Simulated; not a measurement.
# λ, α²F and ρ(T) of MgB2 (P6/mmm)

Aim: how strongly do electrons couple to phonons in MgB2 (P6/mmm), and what resistivity does that give?

Main program and level: unnamed code; DFT PBE, scalar-relativistic, plane waves, PAW.

The experiments to compare with:

For MgB2 (Mg11B2 powder reacted from 11B and Mg at 850 C under 50 bar argon), “Identification and Characterization of Two Energy Gaps in Superconducting MgB2 by Specific-Heat Measurements” (2001, arxiv:cond-mat/0107072) gives, by low-temperature specific heat in magnetic fields to 9 T: Sommerfeld coefficient γ (normal-state electronic coefficient per mol formula unit …) 2.6 ± 0.1 mJ/(mol K²).

### 1. Set-up

The structure is hexagonal, space group P6/mmm (No. 191). The conventional cell has a = 3.085 Å, b = 3.085 Å, c = 3.523 Å, α = 90.00°, β = 90.00°, γ = 120.00°. Nearest to Mg lie 12 B at 2.51 Å. Nearest to B lie 3 B at 1.78 Å and 6 Mg at 2.51 Å. Farther neighbours are not listed.

### 2. Relaxation

The structure is brought to rest under this functional.

Input file input.yaml:

```yaml
crystal:
  lattice:
    - [3.085, 0.0, 0.0]
    - [-1.5425, 2.6716883707, 0.0]
    - [0.0, 0.0, 3.523]
  atoms:
    - { symbol: Mg, position: [0.0, 0.0, 0.0] }
    - { symbol: B, position: [0.3333333333, 0.6666666667, 0.5] }
    - { symbol: B, position: [0.6666666667, 0.3333333333, 0.5] }
kpoints:
  mp_grid: { grid: [12, 12, 8] }
hamiltonian:
  xc: pbe
scf:
  occupations: { method: gaussian, width: 0.1 }
output:
  forces: true
  stress: true
  eigenvalues: true
relax:
  adjacent_minimum: "off"
  f_tol: 0.005
  max_steps: 80
  cell: { stress_tol: 0.05 }
```

Run with:

```bash
$ dft run input.yaml --threads 8 --pin off --max-ram 16384MiB --backend cpu --events-out ev --progress --plain --runs-dir out
```

Numbers of over 12 decimals in the logs are rounded to 6 here.

Log:

```text
Engine: dft, x86_64-unknown-linux-gnu
Pseudopotentials: kind: paw
Pseudopotential: Mg, paw, valence charge 10, recommended cutoff 420 eV (normal), Mg.paw
Pseudopotential: B, paw, valence charge 3, recommended cutoff 420 eV (normal), B.paw
Functional definition: PBE
  parameter kappa = 0.804
  parameter beta = 0.066725
  exchange = pbe_x(kappa = kappa, mu = beta*pi^2/3)
  correlation = pbe_c(beta = beta)
Crystal: 3 atoms, lattice volume = 29.037 Å³
Basis set: ecut = 420 eV, 563 PW (Γ), exchange–correlation on 48×48×48 points (8 copies of the dense FFT grid, shifted against one another)
Bands: 12, of which v1, the nominal top of the filled ones, is band 8 counted from 1 (7 counted from 0)
Symmetry: 24 space group operations
Space group: P6/mmm (ITA 191), of the structure as read, at distance tolerance 3.1e-5 Å
k-points: 95 of 1152
Non-local potential: Mg, projectors of the file, l = 0: 3, l = 1: 2, l = 2: 1
Non-local potential: B, projectors of the file, l = 0: 2, l = 1: 2, l = 2: 1
PAW form: soft (Blöchl's): semilocal exchange-correlation on the pseudo side does not see the compensation charge
PAW one-centre angular grid: Mg, 110 points (default); XC on 64 Gauss nodes
PAW one-centre angular grid: B, 110 points (default); XC on 64 Gauss nodes
Initial density: superposition of atomic densities (neutral atoms: chi_scale 0, normalization atom), corrected by the library's trained network
Initial wavefunctions: pseudopotential atomic-orbital guess
Functional: x = pbe(κ = 0.804, μ = 0.219515), c = pbe(β = 0.066725)
SCF iter   1: F=—  HF=-2236.021300 eV  |F-HF|=—  |Δ(HF+E_count)|=         —  Δρ=1.30e-3  dr2=2.43e-4  ethr=1.77e-3  ⟨swp⟩=5.0  Hψ=6068  notcnv=0
preconditioner: auto → none  [metal: Δε(μ)=0.015 eV  Ē_g=11.146 eV  σ=0.100 eV  W_gap=0.08  n_scr=8 (ndim 8)  ℏωp=19.5 eV  f_vac=0.000  D(μ)=0.94/eV (n_scr^D=8)  sad-step TF]
SCF iter   2: F=—  HF=-2236.022151 eV  |F-HF|=—  |Δ(HF+E_count)|=   8.51e-4  Δρ=7.82e-4  dr2=9.88e-5  ethr=1.52e-6  ⟨swp⟩=2.6  Hψ=2661  notcnv=0
SCF iter   3: F=—  HF=-2236.022219 eV  |F-HF|=—  |Δ(HF+E_count)|=   6.86e-5  Δρ=2.61e-4  dr2=7.06e-6  ethr=6.17e-7  ⟨swp⟩=2.7  Hψ=2044  notcnv=0
SCF iter   4: F=—  HF=-2236.022216 eV  |F-HF|=—  |Δ(HF+E_count)|=   3.63e-6  Δρ=9.94e-5  dr2=1.18e-6  ethr=4.42e-8  ⟨swp⟩=2.1  Hψ=1588  notcnv=0
SCF iter   5: F=—  HF=-2236.022215 eV  |F-HF|=—  |Δ(HF+E_count)|=   9.00e-7  Δρ=3.14e-5  dr2=1.32e-7  ethr=7.35e-9  ⟨swp⟩=2.0  Hψ=1867  notcnv=0
SCF iter   6: F=-2236.022215 eV  HF=-2236.022215 eV  |F-HF|=3.32e-8  |Δ(HF+E_count)|=   7.62e-8  Δρ=1.28e-5  dr2=1.77e-8  ethr=6.25e-10  ⟨swp⟩=5.1  Hψ=5129  notcnv=0
SCF 1 converged in 6 iterations: F = -2236.022215 eV  dr2 = 1.77e-8
  greatest PAW one-centre occupation: 1.000 electrons in one spin orbital (limit 2), on the Mg atom at site 0 (counted from 0), in its partial waves of l = 0
relax step   1: F+E_penalty+E_count = -2236.02221473 eV  Δ(F+E_penalty+E_count) = +0.000e0 eV  max|allowed force component| = 3.238e-16 eV/Å  Δτ_max = 0.0000 Å  P = -1.002 GPa  Ω = 29.037 Å³  (6 SCF iters, dr2 threshold 1.00e-7 eV, accepted)
Crystal: 3 atoms, lattice volume = 28.903 Å³
Initial density: handed on by an earlier stage of this run
Initial wavefunctions: those handed on with the density
iter 1 solved again at ethr=1.16e-6 eV; its pass at ethr=3.10e-3 eV (dr2=1.86e-4 eV) is discarded
SCF iter   1: F=—  HF=-2236.022947 eV  |F-HF|=—  |Δ(HF+E_count)|=         —  Δρ=5.79e-4  dr2=1.77e-4  ethr=1.16e-6  ⟨swp⟩=2.0  Hψ=6796  notcnv=0
preconditioner: auto → none  [metal: Δε(μ)=0.017 eV  Ē_g=11.183 eV  σ=0.100 eV  W_gap=0.10  n_scr=8 (ndim 8)  ℏωp=19.5 eV  f_vac=0.000  D(μ)=0.94/eV (n_scr^D=8)]
SCF iter   2: F=—  HF=-2236.022909 eV  |F-HF|=—  |Δ(HF+E_count)|=   3.79e-5  Δρ=7.81e-5  dr2=2.50e-6  ethr=1.11e-6  ⟨swp⟩=2.0  Hψ=1433  notcnv=0
SCF iter   3: F=—  HF=-2236.022908 eV  |F-HF|=—  |Δ(HF+E_count)|=   1.53e-6  Δρ=3.85e-5  dr2=3.04e-7  ethr=1.87e-9  ⟨swp⟩=5.4  Hψ=5453  notcnv=0
SCF iter   4: F=-2236.022907 eV  HF=-2236.022907 eV  |F-HF|=8.77e-9  |Δ(HF+E_count)|=   2.90e-7  Δρ=6.53e-6  dr2=7.14e-9  ethr=1.87e-9  ⟨swp⟩=5.0  Hψ=4826  notcnv=0
SCF 2 converged in 4 iterations: F = -2236.022907 eV  dr2 = 7.14e-9
relax step   2: F+E_penalty+E_count = -2236.02290722 eV  Δ(F+E_penalty+E_count) = -6.925e-4 eV  max|allowed force component| = 1.419e-16 eV/Å  Δτ_max = 0.0000 Å  P = -0.331 GPa  Ω = 28.903 Å³  energy of the carried Pulay correction = +1.496e-4 eV  (4 SCF iters, dr2 threshold 3.00e-7 eV, accepted)
Crystal: 3 atoms, lattice volume = 28.841 Å³
iter 1 solved again at ethr=2.97e-7 eV; its pass at ethr=3.10e-3 eV (dr2=4.75e-5 eV) is discarded
SCF iter   1: F=—  HF=-2236.023036 eV  |F-HF|=—  |Δ(HF+E_count)|=         —  Δρ=2.96e-4  dr2=4.61e-5  ethr=2.97e-7  ⟨swp⟩=2.0  Hψ=6790  notcnv=0
preconditioner: auto → none  [metal: Δε(μ)=0.017 eV  Ē_g=11.198 eV  σ=0.100 eV  W_gap=0.10  n_scr=8 (ndim 8)  ℏωp=19.6 eV  f_vac=0.000  D(μ)=0.94/eV (n_scr^D=8)]
SCF iter   2: F=—  HF=-2236.023043 eV  |F-HF|=—  |Δ(HF+E_count)|=   6.85e-6  Δρ=4.03e-5  dr2=6.40e-7  ethr=2.88e-7  ⟨swp⟩=2.0  Hψ=1433  notcnv=0
SCF iter   3: F=-2236.023043 eV  HF=-2236.023043 eV  |F-HF|=8.10e-8  |Δ(HF+E_count)|=   3.90e-7  Δρ=1.97e-5  dr2=8.10e-8  ethr=1.87e-9  ⟨swp⟩=5.0  Hψ=5043  notcnv=0
SCF 3 converged in 3 iterations: F = -2236.023043 eV  dr2 = 8.10e-8
relax step   3: F+E_penalty+E_count = -2236.02304279 eV  Δ(F+E_penalty+E_count) = -1.356e-4 eV  max|allowed force component| = 3.084e-17 eV/Å  Δτ_max = 0.0000 Å  P = +0.004 GPa  Ω = 28.841 Å³  energy of the carried Pulay correction = +2.207e-4 eV  (3 SCF iters, dr2 threshold 3.00e-7 eV, accepted)
Initial wavefunctions: pseudopotential atomic-orbital guess (no wavefunctions were taken with the density)
iter 1 solved again at ethr=4.65e-8 eV; its pass at ethr=3.10e-3 eV (dr2=7.44e-6 eV) is discarded
SCF iter   1: F=—  HF=-2236.022815 eV  |F-HF|=—  |Δ(HF+E_count)|=         —  Δρ=2.82e-5  dr2=9.74e-8  ethr=4.65e-8  ⟨swp⟩=3.3  Hψ=9469  notcnv=0
preconditioner: auto → none  [metal: Δε(μ)=0.017 eV  Ē_g=11.197 eV  σ=0.100 eV  W_gap=0.10  n_scr=8 (ndim 8)  ℏωp=19.6 eV  f_vac=0.000  D(μ)=0.93/eV (n_scr^D=8)]
SCF iter   2: F=—  HF=-2236.022837 eV  |F-HF|=—  |Δ(HF+E_count)|=   2.24e-5  Δρ=1.37e-5  dr2=1.94e-8  ethr=6.09e-10  ⟨swp⟩=2.2  Hψ=1682  notcnv=0
SCF iter   3: F=—  HF=-2236.022837 eV  |F-HF|=—  |Δ(HF+E_count)|=   1.60e-9  Δρ=1.11e-6  dr2=2.92e-10  ethr=1.21e-10  ⟨swp⟩=2.2  Hψ=1837  notcnv=0
SCF iter   4: F=—  HF=-2236.022837 eV  |F-HF|=—  |Δ(HF+E_count)|=  7.09e-11  Δρ=3.56e-7  dr2=3.87e-11  ethr=1.00e-12  ⟨swp⟩=6.8  Hψ=5808  notcnv=0
SCF iter   5: F=-2236.022837 eV  HF=-2236.022837 eV  |F-HF|=1.36e-12  |Δ(HF+E_count)|=  2.73e-12  Δρ=9.19e-8  dr2=8.20e-13  ethr=1.00e-12  ⟨swp⟩=5.1  Hψ=4169  notcnv=0
SCF 4 converged in 5 iterations: F = -2236.022837 eV  dr2 = 8.20e-13
relax step   4: F+E_penalty+E_count = -2236.02283723 eV  Δ(F+E_penalty+E_count) = +2.056e-4 eV  max|allowed force component| = 2.776e-17 eV/Å  Δτ_max = 0.0000 Å  P = -0.002 GPa  Ω = 28.841 Å³  stress off target by 1.47e-2 GPa  SCF on the basis re-selected at this cell (its energy is not comparable with the rows above)  (5 SCF iters)
basis re-selected at this cell: Δ(F+E_penalty+E_count) = +2.056e-4 eV, ΔP = -0.006 GPa vs the last step (what re-selecting the basis moved, of the pressure what is left beyond the Pulay correction that the steps carried, after the strain that the cell walked since its last selection, with what the two solves' SCF thresholds leave and, on support functions, any second-order correction that the steps lacked; it is no m [...]
SCF converged after 5 iterations
Free energy (F): -2236.022837 eV
Harris-Foulkes:  -2236.022837 eV  (|F-HF|=1.36e-12)
Internal energy: -2236.018176 eV  (E = F + TS)
E sigma→0 (E₀):  -2236.020506 eV
Entropy (-TS):   -0.004662 eV (-1.554 meV/atom)
Fermi energy:    9.329850 eV
--- Per-component energies (eV) ---
  E_band       = -292.370982
  E_kinetic    = 174.014594
  E_local      = -1518.188067  (includes V_loc(G=0)·N_el)
  E_nonlocal   = 118.079699
  E_hartree    = 540.409840
  E_xc         = -94.227868
  E_vxc        = -115.017451  (∫ρ·V_xc dr)
  E_paw        = -448.965831  (= ΣΔE_a)
  E_vpaw       = -32.079416  (= ΣTr[D̂ρ^β])
  E_aug_tail   = -0.000012  (compensation charges beyond the density's cutoff)
  E_ewald      = -1007.140531
  E_smearing   = -0.004662  (= −TS)
  E_closure    = 0.000000  (closes the sum)
  Σ components = -2236.022837   (vs F -2236.022837, Δ=0.00e0)
--- Forces (eV/Å), atoms counted from 1 ---
  atom   1  Mg     0.00000000    -0.00000000     0.00000000
  atom   2  B     -0.00000000     0.00000000     0.00000000
  atom   3  B     -0.00000000    -0.00000000     0.00000000
  max |Σ_I F_I| component: 5.55e-17 eV/Å
--- Stress (GPa, compression-positive) ---
        0.003702       0.000000       0.000000
        0.000000       0.003702       0.000000
        0.000000       0.000000      -0.014675
  P = ⅓ Tr σ = -0.0024 GPa (-0.024 kbar)
--- Band table (eV; the first three rows and the last of 95) ---
  k-point 0: bands = [... 4 lower, -3.1480, 6.3684, 9.6657, 9.6657, 10.9854, 15.6283, 15.6283, 17.4306]
  k-point 1: bands = [... 4 lower, -3.0124, 5.3991, 9.7172, 9.7172, 12.2716, 15.6726, 15.6726, 17.4073]
  k-point 2: bands = [... 4 lower, -2.6328, 3.7772, 9.8470, 9.8470, 14.8338, 15.7852, 15.7852, 17.3512]
  k-point 94: bands = [... 4 lower, 2.9249, 2.9249, 4.1182, 7.2944, 7.2944, 12.9021, 20.9889, 21.2474]
--- Relaxed structure (3 steps of the walk, 3 accepted, 1 SCFs on fresh bases) ---
  F+E_penalty+E_count = -2236.02283723 eV   max|allowed force component| = 2.776e-17 eV/Å   (the final SCF, on the basis selected at the relaxed cell)
  cell:  # Å, volume = 28.8406 Å³
    - [3.078536, 0.0, 0.0]
    - [-1.539268, 2.666091, 0.0]
    - [0.0, 0.0, 3.513871]
  atoms:
    - { symbol: Mg, position: [0, 0, 0.0] }
    - { symbol: B, position: [0.333333, 0.666667, 0.5] }
    - { symbol: B, position: [0.666667, 0.333333, 0.5] }
```

Elapsed: 0.84 s, on 8 threads of Intel Xeon 6975P-C (Granite Rapids), shared host; peak memory 0.4 GiB; 4.5 s of CPU time.

Step by step:

```csv
step,energy less that of the first step (eV),largest force component (eV/Å),pressure (GPa),volume (Å³)
1,0.0000,0.0000,-1.00,29.04
2,-0.0007,0.0000,-0.33,28.90
3,-0.0008,0.0000,0.00,28.84
4*,-0.0006,0.0000,0.00,28.84
```

Relaxation steps marked * repeat the geometry before them on a plane-wave basis chosen anew for their cell, so energy and pressure can jump there.

The run keeps the 24 symmetry operations that it works with, so distortions that break them were not tested.

```csv
"conventional cell, symmetrised",before,after,change
a (Å),3.085,3.079,-0.2 %
b (Å),3.085,3.079,-0.2 %
c (Å),3.523,3.514,-0.3 %
volume (Å³/atom),9.68,9.61,-0.7 %
```

The relaxed structure:

```xyz
3
Lattice="3.0785 0.0000 0.0000 -1.5393 2.6661 0.0000 0.0000 0.0000 3.5139" Properties=species:S:1:pos:R:3 pbc="T T T"
Mg    0.0000    0.0000    0.0000
B     0.0000    1.7774    1.7569
B     1.5393    0.8887    1.7569
```

This step gave:

| Quantity | Value |
| --- | --- |
| pressure | -0.002424 GPa |
| volume per atom | 9.614 Å³ |
| metallic on mesh | yes |
| gap on the k-mesh | 0 eV |

The largest force is now zero by symmetry and the largest stress component 0.015 GPa.

### 3. Tight relaxation

No force is left; the cell is relaxed once more with another smearing and tight thresholds.

input.yaml, the sections that differ from step 2:

```yaml
crystal:
  lattice:
    - [3.0785362401, 0.0, 0.0]
    - [-1.5392681201, 2.6660905904, 0.0]
    - [0.0, 0.0, 3.513870558]
  atoms:
    - { symbol: Mg, position: [0.0, 0.0, 0.0] }
    - { symbol: B, position: [0.3333333333, 0.6666666667, 0.5] }
    - { symbol: B, position: [0.6666666667, 0.3333333333, 0.5] }
scf:
  occupations: { method: methfessel_paxton, width: 0.2 }
relax:
  adjacent_minimum: "off"
  f_tol: 0.001
  max_steps: 60
  cell: { stress_tol: 0.01 }
# kpoints, hamiltonian, output: as in step 2
```

Log:

```text
[the first part of the log is left out]
  E_vxc        = -115.020619  (∫ρ·V_xc dr)
  E_paw        = -448.967936  (= ΣΔE_a)
  E_vpaw       = -32.083553  (= ΣTr[D̂ρ^β])
  E_aug_tail   = -0.000012  (compensation charges beyond the density's cutoff)
  E_ewald      = -1007.116554
  E_smearing   = -0.001444  (= −TS)
  E_closure    = -0.000000  (closes the sum)
  Σ components = -2236.021381   (vs F -2236.021381, Δ=0.00e0)
[...]
--- Stress (GPa, compression-positive) ---
       -0.006349      -0.000000       0.000000
       -0.000000      -0.006349       0.000000
        0.000000       0.000000       0.003835
  P = ⅓ Tr σ = -0.0030 GPa (-0.030 kbar)
--- Band table (eV; the first three rows and the last of 95) ---
[...]
--- Relaxed structure (2 steps of the walk, 2 accepted, 1 SCFs on fresh bases) ---
[...]
cell:  # Å, volume = 28.8426 Å³
    - [3.078295, 2.8865224665600743e-11, 0.0]
    - [-1.539148, 2.665882, 0.0]
    - [0.0, 0.0, 3.514654]
  atoms:
    - { symbol: Mg, position: [0, 0, 0.0] }
    - { symbol: B, position: [0.333333, 0.666667, 0.500000] }
    - { symbol: B, position: [0.666667, 0.333333, 0.500000] }
```

The job ended after 0.65 s (8 threads; peak memory 0.39 GiB).

Little changed from the start: no atom moved by 0.005 Å and no cell edge by 0.1 %.

Numbers from this step:

- pressure: -0.002954 GPa

The largest force is now zero by symmetry and the largest stress component 0.0063 GPa, small enough for phonons.

[end of part 1 of 3]

[Logs are printed without paths, hosts, clocks, repeated set-up lines and the standing remarks that a program may print on its own settings, such as how far it seeks lower states.]

[Hosts, paths, dates, database ids (printed as entryN), source tags and the programs' standing remarks are cut or masked in the printed files.]
